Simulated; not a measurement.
# Bands by layer and vacuum level of bilayer SnO, part 3 of 4

Wanted: the bands by layer, the work function or ionisation potential, and valence spectra of bilayer SnO.

DFT, PBEsol, plane-wave PAW, default files, scalar-relativistic (the session's first sound run).

So far, gap on the k-mesh (eV): step 2 (relaxing the atoms) 1.96.

## Step 3: Bands by layer (continued)

Regions along c: top from 13.4 to 19.6 Å, middle from 9.9 to 13.4 Å.

States with weight above 0.08 nearest the zero at X of the zone, within the window kept, -7.1 to 5.8 eV (levels that the program groups as degenerate share a row):

| E (eV) | weight, total | weight, top | weight, middle |
| --- | --- | --- | --- |
| -6.84 | 2.00 | 0.85 | 0.30 |
| -3.34 | 2.00 | 0.66 | 0.69 |
| -3.32 | 2.00 | 0.83 | 0.34 |
| -3.26 | 2.00 | 0.99 | 0.01 |
| -2.96 | 2.00 | 0.91 | 0.18 |
| -1.61 | 2.00 | 0.66 | 0.68 |
| -1.38 | 2.00 | 0.85 | 0.30 |
| 2.11 | 2.00 | 0.84 | 0.31 |
| 2.63 | 2.00 | 0.58 | 0.85 |
| 4.87 | 2.00 | 0.93 | 0.10 |

States with weight above 0.08 nearest the zero at Γ of the zone, within the window kept, -7.1 to 5.8 eV (levels that the program groups as degenerate share a row):

| E (eV) | weight, total | weight, top | weight, middle |
| --- | --- | --- | --- |
| -3.52 | 1.00 | 0.40 | 0.19 |
| -2.68 | 1.00 | 0.46 | 0.08 |
| -2.66 | 1.00 | 0.46 | 0.08 |
| -1.94 | 1.00 | 0.45 | 0.10 |
| -1.72 | 1.00 | 0.45 | 0.11 |
| -0.96 | 1.00 | 0.39 | 0.23 |
| -0.04 | 1.00 | 0.32 | 0.35 |
| 2.46 | 1.00 | 0.25 | 0.50 |
| 3.27 | 1.00 | 0.41 | 0.18 |
| 3.29 | 1.00 | 0.41 | 0.15 |

States with weight above 0.08 nearest the zero at Y of the zone, within the window kept, -7.1 to 5.8 eV (levels that the program groups as degenerate share a row):

| E (eV) | weight, total | weight, top | weight, middle |
| --- | --- | --- | --- |
| -4.56 | 2.00 | 0.77 | 0.45 |
| -4.44 | 2.00 | 0.90 | 0.19 |
| -2.69 | 2.00 | 0.79 | 0.42 |
| -2.58 | 2.00 | 0.95 | 0.10 |
| -1.12 | 2.00 | 0.43 | 1.14 |
| -0.69 | 2.00 | 0.90 | 0.20 |
| 2.08 | 2.00 | 0.82 | 0.37 |
| 2.66 | 2.00 | 0.54 | 0.93 |

States with weight above 0.08 nearest the zero at S of the zone, within the window kept, -7.1 to 5.8 eV (levels that the program groups as degenerate share a row):

| E (eV) | weight, total | weight, top | weight, middle |
| --- | --- | --- | --- |
| -4.25 | 2.00 | 0.78 | 0.44 |
| -4.13 | 2.00 | 0.84 | 0.31 |
| -3.28 | 2.00 | 0.77 | 0.46 |
| -3.06 | 2.00 | 0.84 | 0.32 |
| -0.79 | 2.00 | 0.61 | 0.79 |
| -0.34 | 2.00 | 0.77 | 0.46 |
| 2.02 | 2.00 | 0.29 | 1.41 |
| 3.08 | 2.00 | 0.93 | 0.14 |
| 3.91 | 2.00 | 0.96 | 0.08 |
| 4.91 | 2.00 | 0.42 | 1.15 |

The largest force component on a free atom is 0.069 eV/Å. The relaxation held a dispersion term that this run leaves out, so the two needn't agree; the term doesn't enter the levels.

## Step 4: With spin–orbit coupling

This step: DFT, PBEsol, plane-wave PAW, default files, with spin-orbit coupling.

Spin–orbit coupling splits and shifts levels of heavy atoms, so the bands are solved again with spinors.

The input, input.yaml:

```yaml
crystal:
  lattice:
    - [4.22197, 0.0, 0.0]
    - [0.0, 3.355005, 0.0]
    - [0.0, 0.0, 23.3058555691]
  atoms:
    - { symbol: Sn, position: [0.5071901526, 0.0, 0.6699205082] }
    - { symbol: O, position: [0.2421322329, 0.5, 0.6391624937] }
    - { symbol: O, position: [0.7443572848, 0.0, 0.5904412731] }
    - { symbol: Sn, position: [0.0063223297, 0.5, 0.5591075393] }
    - { symbol: Sn, position: [0.5063223297, 0.0, 0.4408924607] }
    - { symbol: O, position: [0.2443572848, 0.5, 0.4095587269] }
    - { symbol: O, position: [0.7421322329, 0.0, 0.3608375063] }
    - { symbol: Sn, position: [0.0071901526, 0.5, 0.3300794918] }
kpoints:
  mp_grid: { grid: [6, 8, 1] }
  band_path:
    path:
      - [0.5, 0.0, 0.0]
      - [0.0, 0.0, 0.0]
      - [0.0, 0.5, 0.0]
      - [0.5, 0.5, 0.0]
      - [0.5, 0.0, 0.0]
    npoints: 15
scf:
  occupations: { method: fermi_dirac, width: 0.02 }
  n_extra_bands: 20
hamiltonian:
  xc: pbesol
  pseudopotentials: { kind: paw_fr }
output:
  forces: true
  write_potential: true
  volumetric_format: []
  fatbands: true
magnetization:
  noncollinear: true
  spin_orbit: true
```

Command:

```bash
> dft run input.yaml --threads 4 --pin off --max-ram 8192MiB --backend cpu --events-out ev --progress --plain --runs-dir out
```

Numbers of over 12 decimals in the logs are rounded to 6 here.

What it wrote:

```text
[...]
non-collinear run that drives no moment, with spin-orbit: no starting moment large enough to seed its density (crystal.atoms[].spin), no starting occupations that ask for one, no magnetisation constraint and no magnetic field, so the semilocal B_xc is pinned to zero
Crystal: 8 atoms, lattice volume = 330.121 Å³
Basis set: ecut = 420 eV, 6393 PW (Γ), exchange–correlation on 60×48×320 points (8 copies of the dense FFT grid, shifted against one another)
Bands: 100, of which v1, the nominal top of the filled ones, is band 80 counted from 1 (79 counted from 0)
Symmetry: 4 space group operations + 4 with time reversal
[...]
k-points: 20 of 48 (time reversal used)
Projection manifold: j_resolved (fully-relativistic pseudo-atomic orbitals)
[...]
SCF iter   1: F=—  HF=-26057.310399 eV  |F-HF|=—  |Δ(HF+E_count)|=         —  Δρ=8.33e-2  dr2=2.77e1  dr2_m=0.00e0 (ungated)  ethr=3.10e-3  |M|=0.00e0 ∫|m|=0.00e0 μB  |m|>n=0.0e0 m-floor=0.0e0 τ_xc=0.0e0  β_m=0.30  ⟨swp⟩=7.0  Hψ=10244  notcnv=0  defer=83
[...]
spin=Noncollinear: Resta preconditioning applied to the charge; magnetization (m_x, m_y, m_z) channels mix plain (no charge-response kernel on spin).
SCF iter   2: F=—  HF=-26050.613616 eV  |F-HF|=—  |Δ(HF+E_count)|=    6.70e0  Δρ=2.35e-2  dr2=1.61e0  dr2_m=0.00e0 (ungated)  ethr=3.10e-3  |M|=0.00e0 ∫|m|=0.00e0 μB  |m|>n=0.0e0 m-floor=0.0e0 τ_xc=0.0e0  β_m=0.33  ⟨swp⟩=4.2  Hψ=4150  notcnv=0  defer=260
[...]
SCF iter  10: F=-26050.203602 eV  HF=-26050.203602 eV  |F-HF|=3.52e-9  |Δ(HF+E_count)|=   1.39e-7  Δρ=2.33e-6  dr2=1.16e-8  dr2_m=0.00e0 (ungated)  ethr=1.25e-10  |M|=0.00e0 ∫|m|=0.00e0 μB  |m|>n=0.0e0 m-floor=0.0e0 τ_xc=0.0e0  ⟨swp⟩=22.9  Hψ=18381  notcnv=0
SCF 1 converged in 10 iterations: F = -26050.203602 eV  dr2 = 1.16e-8
[...]
SCF converged after 10 iterations
Magnetization: |M| = 0.0000 μB,  M = (+0.0000, +0.0000, +0.0000) μB
Absolute magnetization: 0.0000 μB (∫|m|)
  site 0: m = (+0.0000, +0.0000, +0.0000) μB, |m| = 0.0000 μB  (R = 0.87 Å)
  site 1: m = (+0.0000, +0.0000, +0.0000) μB, |m| = 0.0000 μB  (R = 0.87 Å)
  site 2: m = (+0.0000, +0.0000, +0.0000) μB, |m| = 0.0000 μB  (R = 0.87 Å)
  site 3: m = (+0.0000, +0.0000, +0.0000) μB, |m| = 0.0000 μB  (R = 0.87 Å)
  site 4: m = (+0.0000, +0.0000, +0.0000) μB, |m| = 0.0000 μB  (R = 0.87 Å)
  site 5: m = (+0.0000, +0.0000, +0.0000) μB, |m| = 0.0000 μB  (R = 0.87 Å)
  site 6: m = (+0.0000, +0.0000, +0.0000) μB, |m| = 0.0000 μB  (R = 0.87 Å)
  site 7: m = (+0.0000, +0.0000, +0.0000) μB, |m| = 0.0000 μB  (R = 0.87 Å)
Free energy (F): -26050.203602 eV
[...]
Internal energy: -26050.203602 eV  (E = F + TS)
E sigma→0 (E₀):  -26050.203602 eV
Fermi energy:    1.761346 eV
[...]
--- Forces (eV/Å), atoms counted from 1 ---
  atom   1  Sn    -0.00375798    -0.00000000     0.06341172
  atom   2  O      0.00454212     0.00000000     0.01642951
  atom   3  O      0.00892357    -0.00000000     0.01425697
  atom   4  Sn    -0.00971229     0.00000000     0.03325711
  atom   5  Sn    -0.00971229     0.00000000    -0.03325711
  atom   6  O      0.00892357    -0.00000000    -0.01425697
  atom   7  O      0.00454212     0.00000000    -0.01642951
  atom   8  Sn    -0.00375798    -0.00000000    -0.06341172
  max |Σ_I F_I| component: 9.16e-6 eV/Å
--- Band table (eV; the first three rows and the last of 20) ---
  k-point 0: bands = [... 76 lower, -0.0865, -0.0865, 0.8398, 0.8398, 3.3183, 3.3183, 4.1276, 4.1276, ... 16 higher]
  k-point 1: bands = [... 76 lower, -0.0552, -0.0529, 0.8721, 0.8754, 3.6954, 3.7032, 4.3954, 4.3968, ... 16 higher]
  k-point 2: bands = [... 76 lower, 0.0253, 0.0303, 0.8784, 0.8824, 3.4968, 3.6100, 4.4515, 4.4791, ... 16 higher]
  k-point 19: bands = [... 76 lower, 0.5205, 0.5205, 0.5506, 0.5506, 2.8397, 2.8397, 2.9355, 2.9355, ... 16 higher]
```

The job ended after 5.6 min (4 threads of Arm Neoverse V2, shared host; peak memory 3 GiB; 22 min of CPU time).

Numbers from this step:

```yaml
free_energy: -26050.2036 eV
fermi_energy: 1.761 eV
gap_on_the_k_mesh: 1.734 eV
gap_on_the_path: 1.693 eV
least_direct_gap_on_the_path: 2.064 eV
valence_top_on_path: 0.0154 eV
ionisation_potential_upper_face: 5.004 eV
upper_vacuum_level_less_the_lowest_empty_level_kohn_sham_affinity: 3.311 eV
ionisation_potential_lower_face: 5.004 eV
```

The electronic bands at the labelled points (eV, zero at the valence-band maximum; v1 is the highest filled band, c1 the lowest empty one):

| point | v4 | v3 | v2 | v1 | c1 | c2 | c3 | c4 |
| --- | --- | --- | --- | --- | --- | --- | --- | --- |
| X | -1.38 | -1.38 | -1.38 | -1.38 | 2.10 | 2.10 | 2.10 | 2.10 |
| 0.47 of the way | -1.10 | -1.10 | -0.85 | -0.85 | 2.01 | 2.01 | 2.58 | 2.58 |
| Γ | -0.97 | -0.97 | -0.04 | -0.04 | 2.44 | 2.44 | 3.25 | 3.25 |
| 0.47 of the way | -0.87 | -0.86 | 0.01 | 0.01 | 2.79 | 2.91 | 3.56 | 3.57 |
| Y | -0.69 | -0.69 | -0.69 | -0.69 | 2.01 | 2.01 | 2.13 | 2.13 |
| 0.53 of the way | -0.48 | -0.47 | -0.46 | -0.45 | 1.88 | 1.95 | 1.98 | 2.00 |
| S | -0.36 | -0.36 | -0.33 | -0.33 | 1.96 | 1.96 | 2.05 | 2.05 |
| 0.53 of the way | -1.05 | -1.05 | -1.02 | -1.02 | 2.72 | 2.72 | 2.78 | 2.78 |
| X | -1.38 | -1.38 | -1.38 | -1.38 | 2.10 | 2.10 | 2.10 | 2.10 |

Of the projections kept (layer 1, layer 2, layer 3, remaining atoms, not projected), the largest for each band there; the rest of the weight can lie on other orbitals:

| point | v4 | v3 | v2 | v1 | c1 | c2 | c3 | c4 |
| --- | --- | --- | --- | --- | --- | --- | --- | --- |
| X | remaining atoms 0.89 | remaining atoms 0.89 | layer 1 0.43 | layer 1 0.43 | remaining atoms 0.91 | remaining atoms 0.87 | layer 1 0.50 | layer 1 0.52 |
| Γ | remaining atoms 0.56 | remaining atoms 0.56 | remaining atoms 0.65 | remaining atoms 0.65 | remaining atoms 0.78 | remaining atoms 0.78 | remaining atoms 0.60 | remaining atoms 0.60 |
| Y | remaining atoms 0.53 | remaining atoms 0.53 | remaining atoms 0.53 | remaining atoms 0.53 | remaining atoms 0.60 | remaining atoms 0.60 | remaining atoms 0.55 | remaining atoms 0.55 |
| S | remaining atoms 0.59 | remaining atoms 0.59 | remaining atoms 0.59 | remaining atoms 0.59 | remaining atoms 0.78 | remaining atoms 0.78 | remaining atoms 0.78 | remaining atoms 0.78 |
| X | remaining atoms 0.89 | remaining atoms 0.88 | layer 1 0.43 | layer 1 0.43 | remaining atoms 0.88 | remaining atoms 0.91 | layer 1 0.50 | layer 1 0.52 |

The two runs compared:

| quantity | this run | base run | difference |
| --- | --- | --- | --- |
| ionisation potential, upper face (eV) | 5.0041 | 4.9981 | 0.00600 |
| upper vacuum level less the lowest empty level (Kohn–Sham affinity) (eV) | 3.3111 | 3.2221 | 0.0890 |
| gap on the path (eV) | 1.693 | 1.776 | -0.0830 |
| gap on the k-mesh (eV) | 1.7344 | 1.8117 | -0.0773 |

One result that differs is the gap on the path, 1.69 eV against 1.78 eV.

## Step 5: Core levels by total-energy differences

This step: DFT, PBEsol, plane-wave PAW, default files, scalar-relativistic.

System of this step: SnO. The cell holds 16 atoms: 8 Sn and 8 O. Cell: a = 4.222 Å, b = 6.710 Å, c = 23.306 Å, α = 90.0°, β = 90.0°, γ = 90.0°. It derives from SnO. How the cell was made: sheets cut from a layered crystal; 2 sheets. Regions: L1, 2 atoms (2 Sn); L2, 2 atoms (2 O); L3, 2 atoms (2 O); rest, 10 atoms (6 Sn and 4 O). Vacuum lies along c.

XPS shifts tell sites apart. Each chosen atom gets a core hole in a self-consistent pass of its own, in a cell repeated 1×2×1 to part the hole from its images.

The input, input.yaml:

```yaml
crystal:
  lattice:
    - [4.22197, 0.0, 0.0]
    - [0.0, 6.71001, 0.0]
    - [0.0, 0.0, 23.3058555691]
  atoms:
    - { symbol: Sn, position: [0.5071901526, 0.0, 0.6699205082] }
    - { symbol: Sn, position: [0.5071901526, 0.5, 0.6699205082] }
    - { symbol: O, position: [0.2421322329, 0.25, 0.6391624937] }
    - { symbol: O, position: [0.2421322329, 0.75, 0.6391624937] }
    - { symbol: O, position: [0.7443572848, 0.0, 0.5904412731] }
    - { symbol: O, position: [0.7443572848, 0.5, 0.5904412731] }
    - { symbol: Sn, position: [0.0063223297, 0.25, 0.5591075393] }
    - { symbol: Sn, position: [0.0063223297, 0.75, 0.5591075393] }
    - { symbol: Sn, position: [0.5063223297, 0.0, 0.4408924607] }
    - { symbol: Sn, position: [0.5063223297, 0.5, 0.4408924607] }
    - { symbol: O, position: [0.2443572848, 0.25, 0.4095587269] }
    - { symbol: O, position: [0.2443572848, 0.75, 0.4095587269] }
    - { symbol: O, position: [0.7421322329, 0.0, 0.3608375063] }
    - { symbol: O, position: [0.7421322329, 0.5, 0.3608375063] }
    - { symbol: Sn, position: [0.0071901526, 0.25, 0.3300794918] }
    - { symbol: Sn, position: [0.0071901526, 0.75, 0.3300794918] }
kpoints:
  mp_grid: { grid: [6, 4, 1] }
scf:
  occupations: { method: fermi_dirac, width: 0.02 }
  n_extra_bands: 8
hamiltonian:
  xc: pbesol
  pseudopotentials: { kind: paw }
output:
  forces: true
  write_potential: true
  volumetric_format: []
  core_levels:
    shells: { Sn: "3d", O: "1s" }
    counted_from: conduction_bottom
    add_spin: always
```

What it wrote:

```text
[...]
Crystal: 16 atoms, lattice volume = 660.242 Å³
Basis set: ecut = 420 eV, 12845 PW (Γ), exchange–correlation on 60×90×320 points (8 copies of the dense FFT grid, shifted against one another)
Bands: 88, of which v1, the nominal top of the filled ones, is band 80 counted from 1 (79 counted from 0)
Symmetry: 8 space group operations
[...]
k-points: 12 of 24 (time reversal used)
[...]
SCF iter   1: F=—  HF=-52083.913360 eV  |F-HF|=—  |Δ(HF+E_count)|=         —  Δρ=9.79e-3  dr2=7.79e-1  ethr=1.77e-3  ⟨swp⟩=6.9  Hψ=4391  notcnv=0
[...]
SCF iter   9: F=-52083.757526 eV  HF=-52083.757525 eV  |F-HF|=8.53e-9  |Δ(HF+E_count)|=   2.58e-7  Δρ=1.32e-6  dr2=9.27e-9  ethr=6.25e-11  ⟨swp⟩=18.8  Hψ=8811  notcnv=0
SCF 1 converged in 9 iterations: F = -52083.757526 eV  dr2 = 9.27e-9
[...]
── core hole 1/4: 3d of Sn 0 ──
── 3d of Sn 0: 485.807 eV over the cell without the hole, in 18 iterations ──
── core hole 2/4: 1s of O 2 ──
── 1s of O 2: 527.836 eV over the cell without the hole, in 13 iterations ──
── core hole 3/4: 1s of O 4 ──
── 1s of O 4: 527.837 eV over the cell without the hole, in 15 iterations ──
── core hole 4/4: 3d of Sn 6 ──
── 3d of Sn 6: 485.762 eV over the cell without the hole, in 19 iterations ──
SCF converged after 9 iterations
Free energy (F): -52083.757526 eV
[...]
Internal energy: -52083.757526 eV  (E = F + TS)
E sigma→0 (E₀):  -52083.757526 eV
Fermi energy:    1.799213 eV
[...]
--- Forces (eV/Å), atoms counted from 1 ---
  atom   1  Sn    -0.00206683     0.00000000     0.06903755
  atom   2  Sn    -0.00206683     0.00000000     0.06903755
  atom   3  O      0.00281317     0.00000000     0.01904424
  atom   4  O      0.00281317     0.00000000     0.01904424
  atom   5  O      0.00692395     0.00000000     0.01220267
  atom   6  O      0.00692395     0.00000000     0.01220267
  atom   7  Sn    -0.00766743    -0.00000000     0.02862397
  atom   8  Sn    -0.00766743    -0.00000000     0.02862397
  atom   9  Sn    -0.00766743    -0.00000000    -0.02862397
  atom  10  Sn    -0.00766743    -0.00000000    -0.02862397
  atom  11  O      0.00692395     0.00000000    -0.01220267
  atom  12  O      0.00692395     0.00000000    -0.01220267
  atom  13  O      0.00281317     0.00000000    -0.01904424
  atom  14  O      0.00281317     0.00000000    -0.01904424
  atom  15  Sn    -0.00206683     0.00000000    -0.06903755
  atom  16  Sn    -0.00206683     0.00000000    -0.06903755
  max |Σ_I F_I| component: 1.14e-5 eV/Å
--- Band table (eV; the first three rows and the last of 12) ---
  k-point 0: bands = [... 76 lower, -0.0775, 0.2000, 0.2000, 0.8479, 2.9704, 2.9704, 3.3524, 3.5509, ... 4 higher]
  k-point 1: bands = [... 76 lower, -0.0456, 0.1482, 0.5327, 0.8815, 2.6991, 3.5784, 3.7352, 4.1071, ... 4 higher]
  k-point 2: bands = [... 76 lower, 0.0348, 0.0348, 0.8874, 0.8874, 3.5718, 3.5718, 4.5316, 4.5316, ... 4 higher]
  k-point 11: bands = [... 76 lower, -0.0959, -0.0959, -0.0959, -0.0959, 3.7000, 3.7000, 3.7000, 3.7000, ... 4 higher]
--- Core levels from the conduction bottom, as differences alone (as output.core_levels.counted_from types it; a hole's nearest image at 4.2 Å) ---
  the holes have spin, as output.core_levels.add_spin types it
  atom         alike  shell      binding/eV   shift/eV difference/eV images/eV   SCF
  Sn 0             4     3d               –     +0.000       485.807         –    18
  O 2              4     1s               –     +0.000       527.836         –    13
  O 4              4     1s               –     +0.000       527.837         –    15
  Sn 6             4     3d               –     -0.045       485.762         –    19
  the dataset of Sn with a 3d hole: scattering error 0.004 eV; free atom: scalar-relativistic, large and small components
  the two lines of Sn's 3d: 3d3/2 +5.041 eV and 3d5/2 -3.361 eV off its levels, 2 : 3 in strength
  the dataset of O with a 1s hole: scattering error 0.001 eV (0.001 eV in the local channel); free atom: scalar-relativistic, large and small components
```

Wall time 4.9 min (4 threads); peak memory 2.1 GiB.

Numbers from this step:

```yaml
free_energy: -52083.7575 eV
fermi_energy: 1.799 eV
symmetry_operations: 8
gap_on_the_k_mesh: 1.812 eV
ionisation_potential_upper_face: 5.013 eV
upper_vacuum_level_less_the_lowest_empty_level_kohn_sham_affinity: 3.201 eV
ionisation_potential_lower_face: 5.013 eV
```

Each level is the free energy with the hole less that without it. The electron stays in the lowest empty state, so these are excitation energies, not binding energies. The hole's nearest image is 4.2 Å away.

| atom | region | shell | level (eV) | shift (eV) | potential at nucleus, shift (V) | j lines (eV) | doubts |
| --- | --- | --- | --- | --- | --- | --- | --- |
| Sn1 | layer 1 | 3d | 485.81 | +0.05 | -0.08 | 490.85 / 482.45 | - |
| O3 | layer 2 | 1s | 527.84 | -0.00 | -0.02 | - | - |
| O5 | layer 3 | 1s | 527.84 | +0.00 | +0.00 | - | - |
| Sn7 | other layers | 3d | 485.76 | +0.00 | +0.00 | 490.80 / 482.40 | - |

Levels of p, d and f shells are means over their two j lines, weighted by degeneracy; the splitting comes from the atom's own solve. Shifts count from the last listed atom of each element. With the electron kept in the cell, its attraction to the hole differs by site and enters these shifts. A higher potential at the nucleus binds core electrons more tightly, so that column is a rough initial-state shift.

The Sn 3d5/2 lines of the listed atoms alone (other atoms of the cell aren't counted), as Gaussians 0.5 eV wide, no depth weighting. The intensity by Sn 3d5/2 level; read off at these points:

Sn 3d5/2 level (eV), intensity (%) and a bar:
```
   481.50          0 
   481.60          0 
   481.70          0 
   481.80          1 
   481.90          5 #
   482.00         14 ####
   482.10         32 ##########
   482.20         58 #################
   482.30         85 #########################
   482.40         99 ##############################
   482.43        100 ##############################
   482.50         94 ############################
   482.60         71 #####################
   482.70         43 #############
   482.80         21 ######
   482.90          8 ##
   483.00          3 #
   483.10          1 
   483.20          0 
   483.30          0 
   483.40          0
```

The O 1s lines of the listed atoms alone (other atoms of the cell aren't counted), as Gaussians 0.8 eV wide, no depth weighting. Intensity against O 1s level; read off at these points:

O 1s level (eV), intensity (%) and a bar:
```
   526.40          0 
   526.50          0 
   526.60          0 
   526.70          0 
   526.80          1 
   526.90          2 #
   527.00          5 #
   527.10         10 ###
   527.20         17 #####
   527.30         29 #########
   527.40         44 #############
   527.50         61 ##################
   527.60         78 ########################
   527.70         92 ############################
   527.80         99 ##############################
   527.84        100 ##############################
   527.90         98 #############################
   528.00         89 ###########################
   528.10         74 ######################
   528.20         56 #################
   528.30         39 ############
   528.40         25 ########
   528.50         15 ####
   528.60          8 ##
   528.70          4 #
   528.80          2 #
   528.90          1 
   529.00          0 
   529.10          0 
   529.20          0 
   529.30          0
```

[end of part 3 of 4]

[Logs are printed without paths, hosts, clocks, repeated set-up lines and the standing remarks that a program may print on its own settings, such as how far it seeks lower states.]

[Hosts, paths, dates, database ids (printed as entryN), source tags and the programs' standing remarks are cut or masked in the printed files.]

[Maps of the electrostatic potential energy from the program leave out the sawtooth potential of an applied field or a dipole correction, so their vacuum need not be flat; work functions include it.]
